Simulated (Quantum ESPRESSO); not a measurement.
# Near-edge structure at the Ti K edge of TiZnO3 (R-3), part 2 of 2

Aim: the near-edge shape at the Ti K edge of TiZnO3 (R-3), and what the core hole does to it.

Quantum ESPRESSO 7.5; X-ray absorption near-edge structure, plane-wave PAW LDA, one-electron final states by a Lanczos continued fraction.

So far. Step 8 (Spectrum with FCH, Ti atom 3): The hole costs E(hole) − E(ground) = 4964.92 eV, and the lowest empty level of the hole cell lies at 7.48 eV, which puts the zero at 4972.40 eV. One term is added: -22.68 eV, since the hole is spin-paired here and a spin-polarised one costs that much less in the free atom (computed apart). The photon energy is then 4949.72 eV. The tabulated edge of the element is 4966 eV.

## 14. Cell with FCH, Ti atom 3

A test of how far the result depends on this setting.

Changed against the first core-hole run: cutoff (Ry) to 35 and density cutoff (Ry) to 250.

Contents of scf.in:

```
&control
   calculation='scf', prefix='x', pseudo_dir='../pp', outdir='tmp', tprnfor=.true.
/
&system
   ibrav=0, nat=10, ntyp=4, nbnd=38
   ecutwfc=35, ecutrho=250
   occupations='fixed'
   tot_charge=1
/
&electrons
   conv_thr=1.0e-07, electron_maxstep=120
   mixing_beta=0.5
/
ATOMIC_SPECIES
Zn 1.0 Zn.lda-dn-kjpaw.UPF
Ti0 1.0 Ti.lda-nx-kjpaw-1sch.UPF
Ti 1.0 Ti.lda-nx-kjpaw.UPF
O 1.0 O.lda-n-kjpaw.UPF
CELL_PARAMETERS angstrom
  -5.12920026 0.00000000 0.00000000
  2.56460013 -4.44201773 0.00000000
  2.56460013 1.48067258 4.69462364
ATOMIC_POSITIONS crystal
Zn   0.72135200 0.36067600 0.08202800
Zn   0.27864800 0.63932400 0.91797200
Ti0  0.29120400 0.14560200 0.43680600
Ti   0.70879600 0.85439800 0.56319400
O    0.48727200 0.05050000 0.26373200
O    0.82696000 0.77646000 0.26373200
O    0.21323200 0.43677200 0.26373200
O    0.17304000 0.22354000 0.73626800
O    0.51272800 0.94950000 0.73626800
O    0.78676800 0.56322800 0.73626800
K_POINTS automatic
5 5 5 0 0 0
```

Run with:

```console
$ OMP_NUM_THREADS=1 mpirun --oversubscribe --bind-to none -np 4 pw.x -nk 4 -in scf.in > scf.out
```

The job ended after 17 s (4 MPI ranks of AMD EPYC 9R45, shared host; peak memory 0.13 GiB).

## 15. Spectrum with FCH, Ti atom 3

Changed against the first core-hole run: cutoff (Ry) to 35 and density cutoff (Ry) to 250.

Contents of xspectra.in:

```
&input_xspectra
   calculation='xanes_dipole', edge='K'
   prefix='x', outdir='tmp', xiabs=2, xe0=6.7124
   xonly_plot=.false., x_save_file='xanes.sav'
   xniter=3000, xcheck_conv=20, xerror=0.005
   xcoordcrys=.false., xepsilon(1)=1, xepsilon(2)=0, xepsilon(3)=0
/
&plot
   xnepoint=413, xemin=-10, xemax=45, terminator=.true., cut_occ_states=.true.
   xgamma=0.4
/
&pseudos
   filecore='../Ti.wfc'
/
&cut_occ
   cut_desmooth=0.1, cut_stepl=0.05, cut_stepu=0.05, cut_ierror=1e-5
/
5 5 5 0 0 0
```

Run with:

```console
$ OMP_NUM_THREADS=1 mpirun --oversubscribe --bind-to none -np 4 xspectra.x -nk 4 -in xspectra.in > xspectra.out
```

Elapsed: 30 s, on 4 MPI ranks; peak memory 0.12 GiB.

These settings depart from the first run's and aren't meant as converged.

The scaled spectrum changes by 0 % r.m.s. The highest intensity below 24 eV stays at 19.8 eV.

| E (eV) | first run | this run |
| --- | --- | --- |
| -2.0 | 0.02 | 0.02 |
| -0.5 | 0.05 | 0.05 |
| 1.0 | 0.09 | 0.09 |
| 2.5 | 0.34 | 0.34 |
| 4.0 | 0.15 | 0.16 |
| 5.5 | 0.20 | 0.20 |
| 7.0 | 0.14 | 0.14 |
| 8.5 | 0.37 | 0.37 |
| 10.0 | 0.51 | 0.52 |
| 11.5 | 0.71 | 0.71 |
| 13.0 | 1.55 | 1.54 |
| 14.5 | 2.26 | 2.27 |
| 16.0 | 1.81 | 1.81 |
| 17.5 | 1.96 | 1.95 |
| 19.0 | 2.82 | 2.81 |
| 20.5 | 2.84 | 2.86 |
| 22.0 | 1.83 | 1.83 |
| 23.5 | 1.90 | 1.90 |
| 25.0 | 1.58 | 1.57 |
| 26.5 | 1.19 | 1.20 |
| 28.0 | 1.28 | 1.28 |
| 29.5 | 1.50 | 1.51 |
| 31.0 | 1.74 | 1.74 |

## 16. With and without the hole

Both curves are counted from their own zero, so only the shift of weight within the empty states shows.

| E (eV) | no hole | FCH |
| --- | --- | --- |
| -2.0 | 0.02 | 0.02 |
| -1.0 | 0.03 | 0.04 |
| 0.0 | 0.09 | 0.10 |
| 1.0 | 0.18 | 0.09 |
| 2.0 | 0.15 | 0.32 |
| 3.0 | 0.44 | 0.21 |
| 4.0 | 0.27 | 0.15 |
| 5.0 | 0.20 | 0.15 |
| 6.0 | 0.20 | 0.25 |
| 7.0 | 0.30 | 0.14 |
| 8.0 | 0.39 | 0.29 |
| 9.0 | 0.38 | 0.40 |
| 10.0 | 0.52 | 0.51 |
| 11.0 | 0.65 | 0.55 |
| 12.0 | 1.37 | 0.70 |
| 13.0 | 1.85 | 1.55 |
| 14.0 | 1.55 | 2.00 |
| 15.0 | 1.41 | 2.11 |
| 16.0 | 1.55 | 1.81 |
| 17.0 | 1.77 | 1.64 |
| 18.0 | 3.02 | 2.15 |
| 19.0 | 2.90 | 2.82 |
| 20.0 | 2.16 | 3.96 |
| 21.0 | 1.94 | 2.35 |
| 22.0 | 1.78 | 1.83 |
| 23.0 | 1.41 | 1.88 |
| 24.0 | 1.54 | 1.61 |
| 25.0 | 1.17 | 1.58 |
| 26.0 | 1.08 | 1.29 |
| 27.0 | 1.40 | 1.12 |
| 28.0 | 1.38 | 1.28 |
| 29.0 | 1.35 | 1.58 |
| 30.0 | 1.67 | 1.45 |
| 31.0 | 1.52 | 1.74 |
| 32.0 | 1.73 | 1.72 |

With each curve scaled to its own mean, the area from −2 to 6 eV with the hole is 1.2 against 1.5, and the centre of weight from −1 to 20 eV moves by +0.5 eV (first and strongest maxima below 20 eV: 3.1 eV (0.45), 13.1 eV (1.89) and 18.4 eV (3.49) without the hole, 2.2 eV (0.35), 5.9 eV (0.26), 14.6 eV (2.28) and 19.8 eV (4.08) with it): the weight at the onset falls. The hole also narrows the gap from 2.9 to 1.6 eV by pulling down the level that sets the zero, so features seem to sit higher above it.

## 17. What came out

```
absorber and edge                               : Ti K, atom 3 of the ground-state input (counted from 1)
surroundings                                    : 3 O at 1.89 Å and 3 O at 2.11 Å (distorted octahedral, site symmetry 3)
highest intensity below 24 eV                   : 19.8 eV above the zero, height 4.08
photon energy of the zero, with the added terms : 4949.7 eV (raw 4972.4 eV; LDA puts this hole about 13 eV below PBE, itself good to a few eV)
```

**Reading.** The Ti K edge of atom 3, with 3 O at 1.89 Å and 3 O at 2.11 Å (distorted octahedral, site symmetry 3), has its highest intensity of the first 24 eV at 19.8 eV above the zero, near 4970 eV in photon energy (LDA puts this hole about 13 eV below PBE, itself good to a few eV), 4.1 times the mean level of the first 20 eV (Lorentzian half width 0.4 eV). With each curve scaled to its own mean, the area from −2 to 6 eV with the hole is 1.2 against 1.5, and the centre of weight from −1 to 20 eV moves by +0.5 eV (first and strongest maxima below 20 eV: 3.1 eV (0.45), 13.1 eV (1.89) and 18.4 eV (3.49) without the hole, 2.2 eV (0.35), 5.9 eV (0.26), 14.6 eV (2.28) and 19.8 eV (4.08) with it): the weight at the onset falls. The hole also narrows the gap from 2.9 to 1.6 eV by pulling down the level that sets the zero, so features seem to sit higher above it. The neutral-cell energy lies +0.5 eV from the charged-cell zero, a gap made of the charged-cell error and of where the added electron settles. At the Ti K edge of atom 3 polarisation matters most near 19.9 eV, where the curves differ by 3.0 on this scale. The strongest dipole feature below the main edge lies at 2.2 eV (height 0.35); the site lacks an inversion centre, which allows local p–d mixing besides the mixing with the neighbours' empty states; the run doesn't separate the two. Quadrupole 1s→3d transitions, which feed the pre-edge, are not in the dipole spectrum. The holes are only 5.1 Å apart, so the shape is probably not converged with cell size; no larger cell was run here. Lifetime broadening is put in by hand, and intensities beyond about 20 eV depend on it and on the partial waves. The structure is a computed Materials Project entry and may be a hypothetical form.

[Logs are printed without paths, hosts, clocks, repeated set-up lines and the standing remarks that a program may print on its own settings, such as how far it seeks lower states.]

[Hosts, paths, dates, database ids (printed as entryN), source tags and the programs' standing remarks are cut or masked in the printed files.]

[Lists of maxima count a maximum above −3 eV only where it reaches 4 % of the highest in the window and stands out from its surroundings by 2 % of it (1.5 % where it reaches 55 %); shoulders and weaker maxima are passed over, and of the rest the first, up to two pre-edge ones and the few strongest are named.]
